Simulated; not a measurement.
# Cu_i (void) in BP (F-43m), charge +1

Wanted: the geometry of Cu_i (void) at charge +1 in BP (F-43m), and the states that it brings. We take a cell of 54 host atoms with 1 Cu put in.

Program: an electronic-structure code. Level of theory: plane-wave PAW DFT, r2SCAN; relaxation and single points of a defect supercell at fixed charge in a uniform background. Results are calculated unless marked as measured.

## Step 1: Set-up

The cell holds 55 atoms: 27 B, 27 P and 1 Cu. Cell: a = 9.623 Å, b = 9.623 Å, c = 9.623 Å, α = 60.0°, β = 60.0°, γ = 60.0°. It derives from BP (space group F-43m). Nearest the centre at fractional (0.750, 0.083, 0.750): Cu55 at 0.00 Å, B41 at 1.96 Å, B5 at 1.96 Å, B37 at 1.96 Å, B47 at 1.96 Å, P52 at 2.27 Å, P36 at 2.27 Å, P54 at 2.27 Å. The cell carries charge +1.

As a file:

```xyz
55
Lattice="0.0000 6.8046 6.8046 6.8046 0.0000 6.8046 6.8046 6.8046 0.0000" Properties=species:S:1:pos:R:3 pbc="T T T"
B     0.0000    0.0000    0.0000
P     3.4023    3.4023    3.4023
B     2.2682    2.2682    0.0000
P     5.6705    5.6705    3.4023
B     4.5364    4.5364    0.0000
P     7.9386    7.9386    3.4023
B     2.2682    0.0000    2.2682
P     5.6705    3.4023    5.6705
B     4.5364    2.2682    2.2682
P     7.9386    5.6705    5.6705
B     6.8046    4.5364    2.2682
P    10.2068    7.9386    5.6705
B     4.5364    0.0000    4.5364
P     7.9386    3.4023    7.9386
B     6.8046    2.2682    4.5364
P    10.2068    5.6705    7.9386
B     9.0727    4.5364    4.5364
P    12.4750    7.9386    7.9386
B     0.0000    2.2682    2.2682
P     3.4023    5.6705    5.6705
B     2.2682    4.5364    2.2682
P     5.6705    7.9386    5.6705
B     4.5364    6.8046    2.2682
P     7.9386   10.2068    5.6705
B     2.2682    2.2682    4.5364
P     5.6705    5.6705    7.9386
B     4.5364    4.5364    4.5364
P     7.9386    7.9386    7.9386
B     6.8046    6.8046    4.5364
P    10.2068   10.2068    7.9386
B     4.5364    2.2682    6.8046
P     7.9386    5.6705   10.2068
B     6.8046    4.5364    6.8046
P    10.2068    7.9386   10.2068
B     9.0727    6.8046    6.8046
P    12.4750   10.2068   10.2068
B     0.0000    4.5364    4.5364
P     3.4023    7.9386    7.9386
B     2.2682    6.8046    4.5364
P     5.6705   10.2068    7.9386
B     4.5364    9.0727    4.5364
P     7.9386   12.4750    7.9386
B     2.2682    4.5364    6.8046
P     5.6705    7.9386   10.2068
B     4.5364    6.8046    6.8046
P     7.9386   10.2068   10.2068
B     6.8046    9.0727    6.8046
P    10.2068   12.4750   10.2068
B     4.5364    4.5364    9.0727
P     7.9386    7.9386   12.4750
B     6.8046    6.8046    9.0727
P    10.2068   10.2068   12.4750
B     9.0727    9.0727    9.0727
P    12.4750   12.4750   12.4750
Cu    5.6705   10.2068    5.6705
```

Known beforehand: the electronic dielectric constant, 9.31, and the static one, 9.42, computed on the host (DFPT, PBEsol, on the r2SCAN cell), and a cell off the functional's own equilibrium shifts the ionic part.

The cell's shortest repeat is 9.6 Å.

## Step 2: Geometry, r2SCAN

Random displacements of about 0.05 Å break the site symmetry at the start, so that the relaxation can reach a distorted minimum if there is one. Forces are taken on a 2×2×2 shifted mesh. The cell holds 1 electron fewer than the neutral one, with a uniform background that keeps it neutral on the whole.

qp1.relax/input.yaml reads:

```yaml
crystal:
  lattice:
    - [0.0, 2.26818541, 2.26818541]
    - [2.26818541, 0.0, 2.26818541]
    - [2.26818541, 2.26818541, 0.0]
  atoms:
    - { symbol: B, position: [0.0, 0.0, 0.0] }
    - { symbol: P, position: [0.75, 0.75, 0.75] }
  supercell: [3, 3, 3]
  defects: [{ interstitial: { symbol: Cu, position: [0.75, 0.083333, 0.75] } }]
total_charge: 1
basis:
  ecutwfc: 500
  xc_grid: 2
hamiltonian:
  xc: r2scan
  pseudopotentials: { kind: paw, paw: { folder: soft_1 } }
kpoints:
  mp_grid: { grid: [2, 2, 2], shift: [0.5, 0.5, 0.5] }
scf:
  occupations: { method: fixed }
  max_iter: 100
output:
  forces: true
  charged_corrections: { epsilon: 9.31, static_epsilon: 9.42 }
relax:
  f_tol: 0.02
  max_steps: 80
  random_displacement: { amplitude: 0.05, seed: 4865 }
checkpoint:
  write: "../qp1.relax.run"
  compress: false
  write_wavefunctions: true
  write_every: 100000
```

Started as:

```sh
$ dft run input.yaml --threads 4 --pin off --max-ram 7536MiB --backend cpu --events-out ev --progress --plain --runs-dir out
```

Numbers of over 12 decimals in the logs are rounded to 6 here.

The log of the run:

```text
[... repeated set-up lines and file paths are left out, and long positions are rounded to six places ...]
Engine: dft, aarch64-unknown-linux-gnu
Pseudopotentials: kind: paw
Pseudopotential: B, paw, valence charge 3, recommended cutoff 500 eV (meta_gga), soft_1/B.paw
Pseudopotential: P, paw, valence charge 5, recommended cutoff 500 eV (meta_gga), soft_1/P.paw
Pseudopotential: Cu, paw, valence charge 19, recommended cutoff 500 eV (meta_gga), soft_1/Cu.paw
Functional definition: r2SCAN
  parameter k0 = 0.174
  parameter k1 = 0.065
  parameter a1 = 4.9479
  exchange = r2scan_x(k0 = k0, k1 = k1, a1 = a1)
  correlation = r2scan_c
Crystal: 55 atoms, lattice volume = 630.129 Å³
Basis set: ecut = 500 eV, 16049 PW (Γ), exchange–correlation on 144×144×144 points (8 copies of the dense FFT grid, shifted against one another)
Bands: 172, of which v1, the nominal top of the filled ones, is band 117 counted from 1 (116 counted from 0)
Symmetry: 1 space group operations
k-points: 4 of 8 (time reversal used)
Non-local potential: B, projectors of the file, l = 0: 2, l = 1: 2, l = 2: 1
Non-local potential: P, projectors of the file, l = 0: 2, l = 1: 2, l = 2: 1
Non-local potential: Cu, projectors of the file, l = 0: 3, l = 1: 2, l = 2: 3, l = 3: 1
PAW form: soft (Blöchl's): semilocal exchange-correlation on the pseudo side does not see the compensation charge
PAW frozen core: B, regenerated for the run's functional (the file was generated under x = pbe(κ = 0.804, μ = 0.219515), c = pbe(β = 0.066725))
PAW frozen core: P, regenerated for the run's functional (the file was generated under x = pbe(κ = 0.804, μ = 0.219515), c = pbe(β = 0.066725))
PAW frozen core: Cu, regenerated for the run's functional (the file was generated under x = pbe(κ = 0.804, μ = 0.219515), c = pbe(β = 0.066725))
PAW one-centre angular grid: B, 302 points (default); XC on 223 of its mesh's 2233 points in the sphere
PAW one-centre angular grid: P, 302 points (default); XC on 160 Gauss nodes
PAW one-centre angular grid: Cu, 590 points (default); XC on 160 Gauss nodes
Initial density: superposition of atomic densities (chi_scale 0.1, normalization cell, long waves kept (reshape's long-wave potential 0.09 eV rms))
Initial wavefunctions: pseudopotential atomic-orbital guess
Functional: x = r2scan, c = r2scan; τ floored in thin density (d = 2e-4 eV/Å³)
SCF iter   1: F=—  HF=-31396.893454 eV  |F-HF|=—  |Δ(HF+E_count)|=         —  Δρ=8.75e-2  dr2=5.41e1  dr2_τ=5.91e0  ethr=3.10e-3  ⟨swp⟩=6.0  Hψ=2418  notcnv=0  defer=208
preconditioner: auto → Resta (q_TF=auto, 2.313 Å⁻¹)  ε∞=4.6  [insulator: Δε(μ)=2.022 eV  Ē_g=11.710 eV  n_scr=136 (ndim 8)  ℏωp=22.2 eV  f_vac=0.000  ε∞_Penn≈4.6]
SCF iter   2: F=—  HF=-31386.740583 eV  |F-HF|=—  |Δ(HF+E_count)|=    1.02e1  Δρ=4.43e-2  dr2=1.20e1  dr2_τ=2.55e-1  ethr=3.10e-3  ⟨swp⟩=3.0  Hψ=1216  notcnv=0  defer=208
SCF iter   3: F=—  HF=-31386.500954 eV  |F-HF|=—  |Δ(HF+E_count)|=   2.40e-1  Δρ=3.18e-2  dr2=4.38e0  dr2_τ=6.23e-2  ethr=3.10e-3  ⟨swp⟩=2.8  Hψ=1005  notcnv=0  defer=206
SCF iter   4: F=—  HF=-31385.813507 eV  |F-HF|=—  |Δ(HF+E_count)|=   6.87e-1  Δρ=1.72e-2  dr2=1.34e0  dr2_τ=2.42e-2  ethr=1.87e-3  ⟨swp⟩=3.0  Hψ=1251  notcnv=0  defer=211
SCF iter   5: F=—  HF=-31385.587131 eV  |F-HF|=—  |Δ(HF+E_count)|=   2.26e-1  Δρ=4.53e-3  dr2=9.66e-2  dr2_τ=8.79e-4  ethr=5.75e-4  ⟨swp⟩=2.0  Hψ=1193  notcnv=0  defer=211
SCF iter   6: F=—  HF=-31385.582382 eV  |F-HF|=—  |Δ(HF+E_count)|=   4.75e-3  Δρ=1.21e-3  dr2=6.94e-3  dr2_τ=9.42e-5  ethr=4.13e-5  ⟨swp⟩=2.5  Hψ=979  notcnv=0  defer=212
SCF iter   7: F=—  HF=-31385.581631 eV  |F-HF|=—  |Δ(HF+E_count)|=   7.51e-4  Δρ=2.37e-4  dr2=2.50e-4  dr2_τ=3.74e-6  ethr=2.97e-6  ⟨swp⟩=2.0  Hψ=973  notcnv=0  defer=212
SCF iter   8: F=-31385.581566 eV  HF=-31385.581572 eV  |F-HF|=5.29e-6  |Δ(HF+E_count)|=   5.93e-5  Δρ=2.33e-5  dr2=4.25e-6  dr2_τ=1.72e-7  ethr=4.27e-9  ⟨swp⟩=4.5  Hψ=2726  notcnv=0
SCF 1 converged in 8 iterations: F = -31385.581566 eV  dr2 = 4.25e-6
  greatest PAW one-centre occupation: 1.002 electrons in one spin orbital (limit 2), on the Cu atom at site 54 (counted from 0), in its partial waves of l = 0
relax step   1: F+E_penalty+E_count = -31385.58156633 eV  Δ(F+E_penalty+E_count) = +0.000e0 eV  max|allowed force component| = 3.265e0 eV/Å  Δτ_max = 0.0000 Å  (8 SCF iters, dr2 threshold 1.00e-5 eV, accepted)
[... the SCF cycles and remarks between the steps are left out from here to the last step ...]
relax step   2: F+E_penalty+E_count = -31387.69744000 eV  Δ(F+E_penalty+E_count) = -2.116e0 eV  max|allowed force component| = 1.659e0 eV/Å  Δτ_max = 0.0767 Å  (6 SCF iters, dr2 threshold 1.00e-4 eV, accepted)
relax step   3: F+E_penalty+E_count = -31388.22600803 eV  Δ(F+E_penalty+E_count) = -5.286e-1 eV  max|allowed force component| = 1.402e-1 eV/Å  Δτ_max = 0.0813 Å  (6 SCF iters, dr2 threshold 1.00e-4 eV, accepted)
relax step   4: F+E_penalty+E_count = -31388.22928069 eV  Δ(F+E_penalty+E_count) = -3.273e-3 eV  max|allowed force component| = 8.454e-3 eV/Å  Δτ_max = 0.0096 Å  (6 SCF iters, dr2 threshold 1.23e-6 eV, accepted)
iter 1 solved again at ethr=1.34e-10 eV; its pass at ethr=3.10e-3 eV (dr2=3.14e-7 eV) is discarded
SCF iter   1: F=—  HF=-31388.229281 eV  |F-HF|=—  |Δ(HF+E_count)|=         —  Δρ=8.40e-6  dr2=3.13e-7  dr2_τ=1.48e-9  ethr=1.34e-10  ⟨swp⟩=1.0  Hψ=1612  notcnv=0  defer=211
SCF iter   2: F=—  HF=-31388.229281 eV  |F-HF|=—  |Δ(HF+E_count)|=   4.17e-8  Δρ=1.07e-5  dr2=4.75e-7  dr2_τ=6.47e-9  ethr=1.34e-10  ⟨swp⟩=3.0  Hψ=1017  notcnv=0  defer=211
SCF iter   3: F=-31388.229281 eV  HF=-31388.229281 eV  |F-HF|=4.05e-9  |Δ(HF+E_count)|=   8.95e-8  Δρ=1.88e-6  dr2=1.87e-8  dr2_τ=1.84e-10  ethr=4.27e-11  ⟨swp⟩=4.0  Hψ=2237  notcnv=0
SCF 5 converged in 3 iterations: F = -31388.229281 eV  dr2 = 1.87e-8
relax step   5: F+E_penalty+E_count = -31388.22928099 eV  Δ(F+E_penalty+E_count) = -3.004e-7 eV  max|allowed force component| = 8.397e-3 eV/Å  Δτ_max = 0.0000 Å  (3 SCF iters, accepted)
NSCF: frozen V_eff on 4 k-points
the band table was solved once a step of the walk had ended and its energy, with any forces and stress, was formed, with the checks that follow a solve (4017 applications of the Hamiltonian). They found nothing against the state; [...]
iter 1 solved again at ethr=8.01e-12 eV; its pass at ethr=3.10e-3 eV (dr2=1.87e-8 eV) is discarded
SCF iter   1: F=—  HF=-31388.229281 eV  |F-HF|=—  |Δ(HF+E_count)|=         —  Δρ=1.88e-6  dr2=1.87e-8  dr2_τ=1.84e-10  ethr=8.01e-12  ⟨swp⟩=1.0  Hψ=1912  notcnv=0
SCF iter   2: F=-31388.229281 eV  HF=-31388.229281 eV  |F-HF|=1.04e-9  |Δ(HF+E_count)|=   3.90e-9  Δρ=1.29e-6  dr2=8.69e-9  dr2_τ=9.04e-11  ethr=8.00e-12  ⟨swp⟩=3.0  Hψ=1640  notcnv=0
SCF 6 converged in 2 iterations: F = -31388.229281 eV  dr2 = 8.69e-9
NSCF: frozen V_eff on 4 k-points
the band table was solved once a step of the walk had ended and its energy, with any forces and stress, was formed, with the checks that follow a solve (2499 applications of the Hamiltonian). They found nothing against the state; [...]
SCF converged after 2 iterations
Free energy (F): -31388.229281 eV
Harris-Foulkes:  -31388.229281 eV  (|F-HF|=1.04e-9)
Internal energy: -31388.229281 eV  (E = F + TS)
E sigma→0 (E₀):  -31388.229281 eV
Fermi energy:    9.402066 eV
--- Per-component energies (eV) ---
  E_band       = 31.828602
  E_kinetic    = 3520.713183
  E_local      = -9595.254567  (includes V_loc(G=0)·N_el)
  E_nonlocal   = 1949.146849
  E_hartree    = 4056.183110
  E_xc         = -2799.756128
  E_vxc        = -3029.597099  (∫ρ·V_xc dr)
  E_paw        = -19264.989242  (= ΣΔE_a)
  E_vpaw       = -1064.678044  (= ΣTr[D̂ρ^β])
  E_aug_tail   = 0.000437  (compensation charges beyond the density's cutoff)
  E_vtau       = 139.135910  (kinetic-family band-sum trace: ∫τ·v_τ [+ j·A + Jᵃ·Aᵃ] dr)
  E_ewald      = -9251.021136
  E_core_change = -3.251787  (= ΣΔE_core)
  E_smearing   = -0.000000  (= −TS)
  E_closure    = -0.000000  (closes the sum)
  E_deformation_potential = 16.664063  (in the stress; not in F)
  Σ components = -31388.229281   (vs F -31388.229281, Δ=0.00e0)
--- Forces (eV/Å), atoms counted from 1 ---
  atom   1  B     -0.00174704    -0.00380128    -0.00224070
  atom   2  P      0.00029641    -0.00078549     0.00040312
  [... 2 atoms left out ...]
  atom   5  B     -0.00822793     0.00393049     0.00533487
  [... 16 atoms left out ...]
  atom  22  P     -0.00179907     0.00500725    -0.00134889
  [... 1 atom left out ...]
  atom  24  P      0.00623438     0.00141552     0.00061195
  [... 11 atoms left out ...]
  atom  36  P     -0.00102617     0.00082016     0.00838727
  atom  37  B      0.00103351     0.00332512    -0.00785659
  [... 3 atoms left out ...]
  atom  41  B     -0.00830525    -0.00799801    -0.00740118
  [... 5 atoms left out ...]
  atom  47  B      0.00202158    -0.00766422     0.00161251
  [... 4 atoms left out ...]
  atom  52  P      0.00738969    -0.00060542    -0.00138679
  [... 1 atom left out ...]
  atom  54  P      0.00113819     0.00350647    -0.00037463
  atom  55  Cu     0.00309357     0.00000571     0.00178039
  max |Σ_I F_I| component: 3.37e-3 eV/Å
--- Charged-cell corrections in eV (Makov–Payne, q = +1.000 e, ε = 9.420) ---
  F (periodic)     = -31388.229281  (uncorrected; the corrections below are reported, never added to it)
  E_corr1          = +0.257494  (monopole, q²α_M/2εL)
  F Makov-Payne    = -31387.971787  (F + E_corr1; no measured alignment; for a localised charge, not one spread in a band: unchecked)
  no potential alignment in this run, which stands beside a crystal: run the host's input off dft write-host-input, and read the two finished runs by dft place-levels (neither reads a slab, a wire or a sheet, whose cell leaves a vacuum)
--- Band table (eV) ---
  k-point 0: bands = ["-108.1177", "-63.9794", "-63.9737", "-63.9735", [... 164 left out ...] "15.9581", "16.0693", "16.0693", "17.0795"]
  k-point 1: bands = ["-108.1177", "-63.9794", "-63.9737", "-63.9735", [... 164 left out ...] "16.0133", "16.0212", "16.1077", "16.1816"]
  [... further k-points left out ...]
--- Relaxed structure (5 steps of the walk, 5 accepted, 0 SCFs on fresh bases) ---
  F+E_penalty+E_count = -31388.22928099 eV   max|allowed force component| = 8.397e-3 eV/Å
  atoms:
    - { symbol: B, position: [0.001556, 0.000366, 0.001779] }
    - { symbol: P, position: [0.250452, 0.249685, 0.250662] }
    [... 2 atoms left out ...]
    - { symbol: B, position: [0.010698, -0.003671, 0.663923] }
    [... 16 atoms left out ...]
    - { symbol: P, position: [0.577543, 0.255615, 0.577753] }
    [... 1 atom left out ...]
    - { symbol: P, position: [0.577684, 0.255735, 0.923321] }
    [... 11 atoms left out ...]
    - { symbol: P, position: [0.577507, 0.910151, 0.923215] }
    - { symbol: B, position: [0.663690, -0.003655, 0.010923] }
    [... 3 atoms left out ...]
    - { symbol: B, position: [0.663419, -0.003942, 0.663658] }
    [... 5 atoms left out ...]
    - { symbol: B, position: [0.663722, 0.343327, 0.663926] }
    [... 4 atoms left out ...]
    - { symbol: P, position: [0.922992, 0.910149, 0.577737] }
    [... 1 atom left out ...]
    - { symbol: P, position: [0.923120, 0.910297, 0.923332] }
    - { symbol: Cu, position: [0.750173, 0.082720, 0.750364] }
```

The job ended after 2.6 min (4 threads of Arm Neoverse V1, shared host; peak memory 3.2 GiB; 9.9 min of CPU time).

The steps of the relaxation:

| step | energy less that of the first step (eV) | largest force component (eV/Å) |
| --- | --- | --- |
| 1 | 0.0000 | 3.2652 |
| 2 | -2.1159 | 1.6592 |
| 3 | -2.6444 | 0.1402 |
| 4 | -2.6477 | 0.0085 |
| 5 | -2.6477 | 0.0084 |

The atoms that moved most (Å, from the sites as typed, ahead of the random displacement, the mean shift of all atoms taken out):

| atom | dx | dy | dz | length |
| --- | --- | --- | --- | --- |
| B41 | -0.049 | -0.049 | -0.049 | 0.084 |
| P36 | -0.001 | -0.001 | -0.084 | 0.084 |
| P52 | -0.084 | -0.001 | -0.001 | 0.084 |
| P22 | -0.001 | -0.084 | -0.001 | 0.084 |
| P40 | 0.001 | 0.001 | 0.083 | 0.083 |
| P54 | 0.001 | 0.083 | 0.001 | 0.083 |
| P24 | 0.083 | 0.001 | 0.001 | 0.083 |
| B47 | 0.048 | -0.045 | 0.048 | 0.081 |

The largest force component ends at 0.0084 eV/Å, within the tolerance of 0.02 eV/Å. The energy fell by 2.65 eV, counted from the randomly displaced start.

Neighbours of Cu55 at the end:

| atom | distance (Å) |
| --- | --- |
| B41 | 2.044 |
| B5 | 2.047 |
| B37 | 2.047 |
| B47 | 2.048 |
| P52 | 2.349 |
| P36 | 2.349 |
| P22 | 2.349 |
| P54 | 2.354 |
| P24 | 2.354 |
| P40 | 2.354 |

(Continued in part 2 of 2.)

[Logs are printed without paths, hosts, clocks, repeated set-up lines and the standing remarks that a program may print on its own settings, such as how far it seeks lower states.]

[Hosts, paths, dates, database ids (printed as entryN), source tags and the programs' standing remarks are cut or masked in the printed files.]

[A defect's name tells the site on which it was built; relaxed atoms can leave that site.]

[For some hosts the program warned that the k-mesh of the response run may be too coarse for force constants and the static dielectric constant; such warnings are not shown here.]
